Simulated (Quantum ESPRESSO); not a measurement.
Records of electronic-structure calculations.

Optical response of ZnS. The structure is cubic, space group F-43m (No. 216). The conventional cell has a = 5.404 Å, b = 5.404 Å, c = 5.404 Å, α = 90.00°, β = 90.00°, γ = 90.00°. Nearest to Zn lie 4 S at 2.34 Å. Nearest to S lie 4 Zn at 2.34 Å. Farther neighbours and most contacts between anions are not listed. The calculation used DFT, PBE, plane waves with norm-conserving potentials (PseudoDojo), scalar-relativistic, independent-particle optical response without local fields and without the non-local commutator (and 2 further levels or steps) in Quantum ESPRESSO 7.5, with response mesh 11×11×11, line width 0.4 eV, cutoff 90 Ry in one of its runs. The electronic dielectric constant ε∞, mean over x, y and z (by symmetry where fewer were run) (independent particles) is 7.78. The main peak of Im epsilon, first axis is 5.95 eV. It took 4 runs, 8.8 min in all on 4 MPI ranks of Arm Neoverse V1, shared host (the runs of this entry). At this level (PBE, independent particles) ZnS has ε∞ = 7.78 and n = 2.82 at 1550 nm, and Im ε peaks at 6.0 eV. Distinct maxima of Im ε, read by a parabola through the highest points, lie at 4.68 eV (7.8), 5.95 eV (15) and 7.50 eV (11). The database entry behind the starting cell differs from later determinations by our own check (about 0.1 % short). Excitons and phonon-assisted transitions are missing, and so are local fields; PBE gaps are as a rule too small, which pulls the onset down and ε∞ up. epsilon.x leaves out the commutator of the non-local potential, so its intensities are off, as a rule too high.

[Hosts, paths, dates, database ids (printed as entryN), source tags and the programs' standing remarks are cut or masked in the printed files.]
